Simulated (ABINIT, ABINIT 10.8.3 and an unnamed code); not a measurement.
# BaTiO3 (P4mm): Bethe-Salpeter spectra with ABINIT

Wanted: excitons and ε₂ of BaTiO3 (P4mm), with cost.

Calculated with ABINIT 10.8.3 and the unnamed code; LDA and many-body steps on it, plane waves.

The database entry behind the starting cell differs from later determinations by our own check (c/a about 0.6 % short), so it need not match the best structure at ambient conditions.

## (1) The structure

It takes space group P4mm (No. 99, tetragonal). Conventional cell: a = 4.000 Å, b = 4.000 Å, c = 4.018 Å, α = 90.00°, β = 90.00°, γ = 90.00°. Ba has 12 O at 2.79 to 2.88 Å nearest. Nearest to Ti lie 6 O at 1.89 to 2.13 Å. Nearest to O lie 2 Ti at 1.89 to 2.13 Å and 4 Ba at 2.83 Å. Nearest to O lie 2 Ti at 2.00 Å and 4 Ba at 2.79 to 2.88 Å. Farther neighbours and most contacts between anions are not listed.

The cell and positions come from the Crystallography Open Database and are kept as given unless a step says otherwise. Spin-orbit coupling is left out unless a step names it.

## (2) Empty states on the mesh, 4×4×4 mesh, 83 bands

This step: ABINIT 10.8.3; DFT, LDA, plane waves, norm-conserving pseudopotentials.

The sums over transitions need many empty states on a uniform mesh; this step solves for them.

run.abi

```
acell 3*1.0 Angstrom
rprim 
  3.999800000000 0.000000000000 0.000000000000
  0.000000000000 3.999800000000 0.000000000000
  0.000000000000 0.000000000000 4.018000000000
ntypat 3
znucl 56 22 8
natom 5
typat 1 2 3 3 3
xred 
  0.000000000000 0.000000000000 0.000000000000
  0.500000000000 0.500000000000 0.490000000000
  0.500000000000 0.500000000000 0.019000000000
  0.500000000000 0.000000000000 0.517000000000
  0.000000000000 0.500000000000 0.517000000000
pp_dirpath "pseudos"
pseudos "Ba.upf, Ti.upf, O.upf"
ecut 38
ngkpt 4 4 4
nshiftk 1
shiftk 0 0 0
kptopt 1
chksymbreak 0
iscf -2
irdden 1
istwfk *1
nband 83
nbdbuf 6
tolwfr 1e-09
nstep 60
prtvol 0
indata_prefix "in"
outdata_prefix "out"
tmpdata_prefix "tmp"
```

The run is started by

```console
$ OMP_NUM_THREADS=1 mpirun -n 8 abinit run.abi > log
```

Numbers of over 12 decimals in the logs are rounded to 6 here.

The log of the run:

```text
.Version 10.8.3 of ABINIT. v10.8.2 released Aug 2026.

 Symmetries : space group P4 m m (# 99); Bravais tP (primitive tetrag.)
[... echo of the input left out ...]
== DATASET  1 ==================================================================
-   mpi_nproc: 8, omp_nthreads: 1 (-1 if OMP is not activated)

--- !DatasetInfo
iteration_state: {dtset: 1, }
dimensions: {natom: 5, nkpt: 18, mband: 83, nsppol: 1, nspinor: 1, nspden: 1, mpw: 4929, }
cutoff_energies: {ecut:  38.0, pawecutdg:  -1.0, }
[...]
1.57320    1.60097    1.61759    1.61801    1.61801    1.74216    1.79804    1.80991
   1.80991    1.81298    1.82908    1.82908    1.84730    1.86008    1.86429    1.86429
   1.86929    1.90389    1.91417
 prteigrs : prtvol=0 or 1, do not print more k-points.

== END DATASET(S) ==============================================================
================================================================================

 -outvars: echo values of variables after computation  --------
            nband          83
             nkpt          18
          spgroup          99
 [... the other variables as echoed above ...]

 Calculation completed.
```

The job ended after 82 s (8 MPI ranks of Arm Neoverse N1, shared host; peak memory 0.63 GiB; 11 min of CPU time).

This step gave:

```
gap                                                           : 1.742 eV
k of the valence top                                          : 0.5, 0.5, 0.5
k of the conduction bottom                                    : 0, 0, 0
least direct gap                                              : 2.023 eV
k points computed                                             : 18
lowest point of the top converged band, above the valence top : 43.28 eV
```

On this mesh the gap is 1.742 eV.

The density comes from a self-consistent run that is not shown.

## (3) Screening, 4×4×4 mesh, 77 bands, screening to 119.7 eV

The RPA dielectric matrix is built and inverted for each q.

This step: RPA screening on LDA, plane waves, norm-conserving pseudopotentials.

Edit run.abi of step 2 so:

```diff
@@ -23,10 +23,11 @@
 chksymbreak 0
-iscf -2
-irdden 1
 istwfk *1
-nband 83
-nbdbuf 6
-tolwfr 1e-09
-nstep 60
-prtvol 0
+occopt 1
+irdwfk 1
+optdriver 3
+nband 77
+ecuteps 4.4
+inclvkb 2
+awtr 1
+symchi 1
 indata_prefix "in"
```

The log of the run:

```text
.Version 10.8.3 of ABINIT. v10.8.2 released Aug 2026.

 Symmetries : space group P4 m m (# 99); Bravais tP (primitive tetrag.)
[... echo of the input left out ...]
== DATASET  1 ==================================================================
-   mpi_nproc: 8, omp_nthreads: 1 (-1 if OMP is not activated)

--- !DatasetInfo
iteration_state: {dtset: 1, }
dimensions: {natom: 5, nkpt: 18, mband: 77, nsppol: 1, nspinor: 1, nspden: 1, mpw: 4929, }
cutoff_energies: {ecut:  38.0, pawecutdg:  -1.0, }
[...]
--------------------------------------------------------------------------------
[... chi0 elements left out ...]
 For q-point:  0.000010 0.000020 0.000030
  dielectric constant =   6.3618
  dielectric constant without local fields =   6.9137

  Average fulfillment of the sum rule on Im[epsilon] for q-point    1 :     50.59  [%]
[... wings left out ...]
  q-point number  2        q = ( 0.250000, 0.000000, 0.000000) [r.l.u.]
--------------------------------------------------------------------------------
[... chi0 elements left out ...]
  Average fulfillment of the sum rule on Im[epsilon] for q-point    2 :     67.03  [%]

 [... 16 further q-points ...]
```

Wall time 2.1 min (8 MPI ranks); peak memory 2.4 GiB.

This step gave:

```
ε∞ with local fields, on this mesh, along the program's q direction : 6.362
the same without local fields                                       : 6.914
plasma frequency                                                    : 29.29 eV
plane waves in the screening matrix                                 : 179
```

Local fields lower ε∞ by 8 %. On a Γ-centred mesh this coarse the value itself is usually too large, while a short band sum pulls it down.

## (4) Self-energy, 4×4×4 mesh, 77 bands, screening to 119.7 eV

The self-energy is evaluated for the states that the input lists, and the levels follow from it, in one-shot runs by the linearised quasiparticle equation.

This step: G0W0 on LDA, plane waves, norm-conserving pseudopotentials.

Edit run.abi of step 3 so:

```diff
@@ -26,8 +26,17 @@
 irdwfk 1
-optdriver 3
+optdriver 4
 nband 77
+gwcalctyp 0
+ecutsigx 38
+symsigma 1
+nkptgw 2
+kptgw 
+  0.5000000000 0.5000000000 0.5000000000
+  0.0000000000 0.0000000000 0.0000000000
+bdgw 
+  18 23
+  19 23
 ecuteps 4.4
-inclvkb 2
-awtr 1
-symchi 1
+irdscr 1
+ppmodel 1
 indata_prefix "in"
```

The log of the run:

```text
.Version 10.8.3 of ABINIT. v10.8.2 released Aug 2026.

 Symmetries : space group P4 m m (# 99); Bravais tP (primitive tetrag.)
[... echo of the input left out ...]
== DATASET  1 ==================================================================
-   mpi_nproc: 8, omp_nthreads: 1 (-1 if OMP is not activated)

--- !DatasetInfo
iteration_state: {dtset: 1, }
dimensions: {natom: 5, nkpt: 18, mband: 77, nsppol: 1, nspinor: 1, nspden: 1, mpw: 4929, }
cutoff_energies: {ecut:  38.0, pawecutdg:  -1.0, }
[...]
Band     E0 <VxcDFT>   SigX SigC(E0)      Z dSigC/dE  Sig(E)    E-E0       E
[...]
22   8.239 -18.944 -11.874  -4.794   0.779  -0.284 -17.172   1.772  10.011
       23   8.239 -18.944 -11.874  -4.794   0.779  -0.284 -17.172   1.772  10.011

== END DATASET(S) ==============================================================
================================================================================

 -outvars: echo values of variables after computation  --------
           etotal      0.0000000000E+00
            nband          77
             nkpt          18
          spgroup          99
 [... the other variables as echoed above ...]

 Calculation completed.
```

Run time: 14 s. Hardware: 8 MPI ranks; peak memory 1.7 GiB; 1.9 min of CPU time.

This step gave:

```
G0W0 gap on the points computed              : 3.456 eV
starting gap on the mesh                     : 1.742 eV
k of the valence top                         : 0.5, 0.5, 0.5
k of the conduction bottom                   : 0, 0, 0
least direct G0W0 gap on the computed points : 3.728 eV
```

The gap on the mesh goes from 1.74 eV to 3.46 eV, a correction of +1.71 eV.

The gap opens by 1.714 eV; the next steps shift the empty bands rigidly by 1.714 eV.

## (5) Excitons

Light makes an electron and a hole together. The Bethe-Salpeter equation adds their screened attraction and their exchange, in a window of bands around the gap.

This step: Bethe-Salpeter equation on LDA with a scissors shift, plane waves, norm-conserving pseudopotentials.

Edit run.abi of step 4 so:

```diff
@@ -26,17 +26,17 @@
 irdwfk 1
-optdriver 4
-nband 77
-gwcalctyp 0
-ecutsigx 38
-symsigma 1
-nkptgw 2
-kptgw 
-  0.5000000000 0.5000000000 0.5000000000
-  0.0000000000 0.0000000000 0.0000000000
-bdgw 
-  18 23
-  19 23
-ecuteps 4.4
+optdriver 99
+bs_calctype 1
+mbpt_sciss 1.714 eV
+bs_loband 15
+nband 26
+bs_exchange_term 1
+bs_coulomb_term 11
+bs_coupling 0
+bs_algorithm 1
+bs_freq_mesh 0 10 0.1 eV
+zcut 0.15 eV
+ecuteps 4
+ecutwfn 19
+inclvkb 2
 irdscr 1
-ppmodel 1
 indata_prefix "in"
```

The log of the run:

```text
.Version 10.8.3 of ABINIT. v10.8.2 released Aug 2026.

 Symmetries : space group P4 m m (# 99); Bravais tP (primitive tetrag.)
[... echo of the input left out ...]
== DATASET  1 ==================================================================
-   mpi_nproc: 8, omp_nthreads: 1 (-1 if OMP is not activated)

--- !DatasetInfo
iteration_state: {dtset: 1, }
dimensions: {natom: 5, nkpt: 18, mband: 26, nsppol: 1, nspinor: 1, nspden: 1, mpw: 1743, }
cutoff_energies: {ecut:  19.0, pawecutdg:  -1.0, }
electrons: {nelect:   4.00000000E+01, charge:   0.00000000E+00, occopt:   1.00000000E+00, tsmear:   1.00000000E-02, }

 Exciton: Calculation of dielectric properties by solving the Bethe-Salpeter equation
 in frequency domain and reciprocal space on a transitions basis set.
 Based on a program developed by L. Reining, V. Olevano, F. Sottile,
 S. Albrecht, and G. Onida. Incorporated in ABINIT by M. Giantomassi.

.Using double precision arithmetic ; gwpc =  8

[... cell and pseudopotentials left out ...]
--------------------------------------------------------------------------------

 ==== K-mesh for the wavefunctions ====
 Number of points in the irreducible wedge :    18
[... list of points left out ...]
 Together with  8 symmetry operations and time-reversal symmetry
 yields    64 points in the full Brillouin Zone.

 ==== Q-mesh for the screening function ====
 Number of points in the irreducible wedge :    18
[... list of points left out ...]
 Together with  8 symmetry operations and time-reversal symmetry
 yields    64 points in the full Brillouin Zone.

 vcoul_init : cutoff-mode = AUXILIARY_FUNCTION
 q-points for optical limit:   1
     1)      0.000010    0.000020    0.000030
 setmesh: FFT mesh size selected  =    24x   24x   24
          total number of points  =        13824

 ==== Fundamental parameters for the solution of the Bethe-Salpeter equation: ====
 Algorithm: Direct diagonalization.
 Dimension of the v, W matrices,  npweps  = 171
 Cutoff for the wavefunctions,    npwwfn  = 1743
 Number of k-points in the IBZ,   nkibz   = 18
 Highest empty band included,     nband   = 26
 === Spin UP ===
 Number of resonant transitions          2304
 Lowest occupied state                   15
 Highest occupied state                  20
 Lowest unoccupied state                 21
 Highest unoccupied state                26
 Minimum frequency [eV]           Emin    =   0.00
 Maximum frequency [eV]           Emax    =  10.00
 Frequency step [eV]              dE      =   0.10
 Lorentzian broadening [eV]       eta     =   0.15
 RPA L0 with KS energies and KS wavefunctions
 Scissors operator energy [eV] =          1.71
 Local fields effects (v term) included
 Excitonic effects (W term) included
 Full W_GG' included
 W is read from an external SCR file
 Resonant-only calculation (Hermitian case)

 Calculating epsilon_Macro(q-->0,w), along the following directions:
 q = (  1.202977  0.000000  0.000000) [r.l.u.]
 q = (  0.000000  1.202977  0.000000) [r.l.u.]
 q = (  0.000000  0.000000  1.208451) [r.l.u.]
 q = (  1.202977  0.000000  0.000000) [r.l.u.]
 q = (  0.000000  1.202977  0.000000) [r.l.u.]
 q = (  0.000000  0.000000  1.208451) [r.l.u.]
 Number of electrons calculated from density =   39.9717; Expected =   40.0000
 average of density, n =  0.092145
 r_s =    1.3735
 omega_plasma =   29.2813 [eV]

. Writing resonant excitonic Hamiltonian on file out_BSR; file size=   0.04 [Gb].
 Direct diagonalization of the resonant excitonic Hamiltonian, Matrix size= 2304
. Using LAPACK sequential version.
 Excitonic eigenvalues in eV up to n=   32
   3.29677   3.29678   3.32837   3.52731   3.52732   3.52872   3.53431   3.53891
   3.54895   3.60299   3.60300   3.66333   3.66333   3.86106   3.86106   3.91836
   3.91840   3.92674   3.92674   3.94985   3.98675   4.02243   4.02244   4.17475
   4.24016   4.24026   4.27348   4.28725   4.28728   4.32269   4.34383   4.35882

 First excitonic eigenvalue=    3.30 [eV]
 Last  excitonic eigenvalue=   13.29 [eV]

 GW  direct gap       3.74  0.00 [eV]
 EXC direct gap       3.30  0.00 [eV]
 EXC binding energy   0.44  0.00 [eV]

 Excitonic eigenvalues up to the GW energy gap [eV]
  1 (  3.30  0.00)
  2 (  3.30  0.00)
  3 (  3.33  0.00)
  4 (  3.53  0.00)
  5 (  3.53  0.00)
  6 (  3.53  0.00)
[...]
11 (  3.60  0.00)
 12 (  3.66  0.00)
 13 (  3.66  0.00)

 Macroscopic dielectric function:
 omega [eV] <KS_RPA_nlf>  <GW_RPA_nlf>  <BSE>
   0.0000   4.8868   0.0000   3.7570   0.0000   4.1830   0.0000
   0.1000   4.8895   0.0082   3.7578   0.0024   4.1843   0.0039
   0.2000   4.8977   0.0166   3.7602   0.0048   4.1882   0.0079
   0.3000   4.9114   0.0251   3.7643   0.0073   4.1948   0.0119
   0.4000   4.9309   0.0340   3.7699   0.0098   4.2040   0.0160
   0.5000   4.9563   0.0434   3.7772   0.0123   4.2160   0.0201
   0.6000   4.9882   0.0534   3.7862   0.0149   4.2308   0.0245
   0.7000   5.0269   0.0643   3.7970   0.0175   4.2485   0.0290
   0.8000   5.0730   0.0763   3.8095   0.0202   4.2692   0.0336
   0.9000   5.1275   0.0897   3.8239   0.0231   4.2931   0.0386

 Writing KS-RPA macroscopic dielectric function without local fields to file: out_RPA_NLF_MDF
 Writing GW-RPA macroscopic dielectric function without local fields to file: out_GW_NLF_MDF
 Writing EXC Macroscopic dielectric function to file: out_EXC_MDF

== END DATASET(S) ==============================================================
================================================================================

 -outvars: echo values of variables after computation  --------
           etotal      0.0000000000E+00
            nband          26
             nkpt          18
          spgroup          99
 [... the other variables as echoed above ...]

 Calculation completed.
```

Wall time 3.7 min (8 MPI ranks); peak memory 1.1 GiB.

This step gave:

```yaml
direct_gap_of_the_transition_levels: 3.737 eV
transitions_in_the_window: 2304
first_strong_exciton_over_a_fiftieth_of_the_strongest_listed: 3.297 eV
lowest_state: 3.297 eV
binding_of_the_lowest_state_below_the_direct_gap: 0.4401 eV
coulomb_term_of_one_mesh_cell: 0.4012 eV
```

The binding is 1.1 times the screened Coulomb term of one mesh cell (0.40 eV), so it is not shown settled.

The lowest state lies at 3.297 eV, 0.440 eV under the direct gap.

Lines within 3 meV are set at the lowest of them, and the highest group, which the list may cut short, is left out. Exciton lines, with heights relative to the strongest:

| position (eV) | lines merged | oscillator strength, relative |
| --- | --- | --- |
| 3.297 | 2 | 100 |
| 3.328 | 1 | 0.0 |
| 3.527 | 3 | 45 |
| 3.534 | 1 | 0.0 |
| 3.539 | 1 | 0.0 |
| 3.549 | 1 | 20 |
| 3.603 | 2 | 95 |
| 3.663 | 2 | 0.2 |
| 3.861 | 2 | 65 |

The ε₂ has structure finer than the step of the table below, so its rows give means over 0.5 eV, whole bins alone (the curve runs from 0 to 10 eV). Peaks (eV: height): BSE 4.90: 10.3, 6.90: 5.49; no electron-hole interaction 6.00: 9.22, 7.40: 5.39, 9.40: 2.96; Kohn-Sham, no shift 4.20: 9.26, 5.70: 5.32, 7.60: 2.94.

Mean over the three Cartesian directions of q; broadening 0.15 eV; transition window only. Limits: finite bands, cutoff and mesh; no spin-orbit coupling; coarse k mesh; exciton not shown settled in the k mesh. ε₂ against photon energy; means over each step:

| photon energy (eV) | BSE | no electron-hole interaction | Kohn-Sham, no shift |
| --- | --- | --- | --- |
| 0.5 | 0.0203 | 0.0123 | 0.0442 |
| 1.0 | 0.0442 | 0.0262 | 0.108 |
| 1.5 | 0.0776 | 0.0434 | 0.273 |
| 2.0 | 0.134 | 0.0680 | 1.27 |
| 2.5 | 0.268 | 0.109 | 2.66 |
| 3.0 | 1.07 | 0.200 | 2.94 |
| 3.5 | 3.40 | 0.680 | 4.64 |
| 4.0 | 3.78 | 2.23 | 8.60 |
| 4.5 | 5.78 | 2.80 | 6.86 |
| 5.0 | 8.45 | 3.46 | 3.61 |
| 5.5 | 5.70 | 7.31 | 3.83 |
| 6.0 | 4.01 | 8.41 | 4.19 |
| 6.5 | 2.75 | 4.72 | 2.84 |
| 7.0 | 3.98 | 2.95 | 2.22 |
| 7.5 | 2.54 | 4.58 | 2.59 |
| 8.0 | 2.20 | 3.32 | 2.23 |
| 8.5 | 1.89 | 2.57 | 1.64 |
| 9.0 | 2.33 | 2.28 | 1.42 |
| 9.5 | 1.56 | 2.66 | 0.749 |

## (6) Triplet (no exchange term)

Edit run.abi of step 5 so:

```diff
@@ -29,5 +29,5 @@
 mbpt_sciss 1.714 eV
-bs_loband 15
-nband 26
-bs_exchange_term 1
+bs_loband 14
+nband 25
+bs_exchange_term 0
 bs_coulomb_term 11
@@ -35,3 +35,3 @@
 bs_algorithm 1
-bs_freq_mesh 0 10 0.1 eV
+bs_freq_mesh 0 8 0.05 eV
 zcut 0.15 eV
```

The log of the run:

```text
.Version 10.8.3 of ABINIT. v10.8.2 released Aug 2026.

 Symmetries : space group P4 m m (# 99); Bravais tP (primitive tetrag.)
[... echo of the input left out ...]
== DATASET  1 ==================================================================
-   mpi_nproc: 8, omp_nthreads: 1 (-1 if OMP is not activated)

--- !DatasetInfo
iteration_state: {dtset: 1, }
dimensions: {natom: 5, nkpt: 18, mband: 25, nsppol: 1, nspinor: 1, nspden: 1, mpw: 1743, }
cutoff_energies: {ecut:  19.0, pawecutdg:  -1.0, }
electrons: {nelect:   4.00000000E+01, charge:   0.00000000E+00, occopt:   1.00000000E+00, tsmear:   1.00000000E-02, }

 Exciton: Calculation of dielectric properties by solving the Bethe-Salpeter equation
 in frequency domain and reciprocal space on a transitions basis set.
 Based on a program developed by L. Reining, V. Olevano, F. Sottile,
 S. Albrecht, and G. Onida. Incorporated in ABINIT by M. Giantomassi.

.Using double precision arithmetic ; gwpc =  8

[... cell and pseudopotentials left out ...]
--------------------------------------------------------------------------------

 ==== K-mesh for the wavefunctions ====
 Number of points in the irreducible wedge :    18
[... list of points left out ...]
 Together with  8 symmetry operations and time-reversal symmetry
 yields    64 points in the full Brillouin Zone.

 ==== Q-mesh for the screening function ====
 Number of points in the irreducible wedge :    18
[... list of points left out ...]
 Together with  8 symmetry operations and time-reversal symmetry
 yields    64 points in the full Brillouin Zone.

 vcoul_init : cutoff-mode = AUXILIARY_FUNCTION
 q-points for optical limit:   1
     1)      0.000010    0.000020    0.000030
 setmesh: FFT mesh size selected  =    24x   24x   24
[...]
average of density, n =  0.092145
 r_s =    1.3735
 omega_plasma =   29.2813 [eV]

. Writing resonant excitonic Hamiltonian on file out_BSR; file size=   0.04 [Gb].
 Direct diagonalization of the resonant excitonic Hamiltonian, Matrix size= 2240
. Using LAPACK sequential version.
 Excitonic eigenvalues in eV up to n=   32
   3.28789   3.28794   3.32665   3.51686   3.51739   3.51849   3.51850   3.53276
   3.53384   3.59590   3.59607   3.66225   3.66226   3.85171   3.85171   3.91640
   3.91810   3.92447   3.92454   3.92800   3.93438   4.02089   4.02091   4.17074
   4.23492   4.23501   4.26518   4.27895   4.28017   4.31769   4.32910   4.33531

 First excitonic eigenvalue=    3.29 [eV]
 Last  excitonic eigenvalue=   12.86 [eV]

 GW  direct gap       3.74  0.00 [eV]
 EXC direct gap       3.29  0.00 [eV]
 EXC binding energy   0.45  0.00 [eV]

 Excitonic eigenvalues up to the GW energy gap [eV]
  1 (  3.29  0.00)
  2 (  3.29  0.00)
  3 (  3.33  0.00)
[...]
12 (  3.66  0.00)
 13 (  3.66  0.00)

 Macroscopic dielectric function:
 omega [eV] <KS_RPA_nlf>  <GW_RPA_nlf>  <BSE>
   0.0000   4.7828   0.0000   3.6668   0.0000   4.2484   0.0000
   0.0500   4.7834   0.0041   3.6670   0.0012   4.2488   0.0022
   0.1000   4.7855   0.0082   3.6676   0.0024   4.2499   0.0044
[...]
0.4000   4.8268   0.0339   3.6796   0.0097   4.2722   0.0181
   0.4500   4.8387   0.0386   3.6831   0.0109   4.2786   0.0204

 Writing KS-RPA macroscopic dielectric function without local fields to file: out_RPA_NLF_MDF
 Writing GW-RPA macroscopic dielectric function without local fields to file: out_GW_NLF_MDF
 Writing EXC Macroscopic dielectric function to file: out_EXC_MDF

== END DATASET(S) ==============================================================
================================================================================

 -outvars: echo values of variables after computation  --------
           etotal      0.0000000000E+00
            nband          25
             nkpt          18
          spgroup          99
 [... the other variables as echoed above ...]

 Calculation completed.
```

Run time: 3.3 min. Hardware: 8 MPI ranks; peak memory 1.1 GiB; 26 min of CPU time.

The lowest triplet lies at 3.288 eV; without spin-orbit coupling triplets are dark, so no spectrum is read.

(Part 1 of 3 ends here.)

[Paths, hosts, dates, memory and timing lines, banners, echoed tables and standing remarks are left out of the program output.]

[Logs are printed without paths, hosts, clocks, repeated set-up lines and the standing remarks that a program may print on its own settings, such as how far it seeks lower states.]

[Runs of the session that timed out or met a known fault of the program may be left out.]

[Hosts, paths, dates, database ids (printed as entryN), source tags and the programs' standing remarks are cut or masked in the printed files.]

[G0W0 gaps are taken among the corrected bands and points alone; a level outside them can change the order at an edge.]

[Where the unnamed code stands beside ABINIT at settings called matched, ABINIT's density can come from a denser mesh and the files from another edition; pairs whose starting gaps differed by over 0.03 eV were left out, so agreement reads better than it is.]
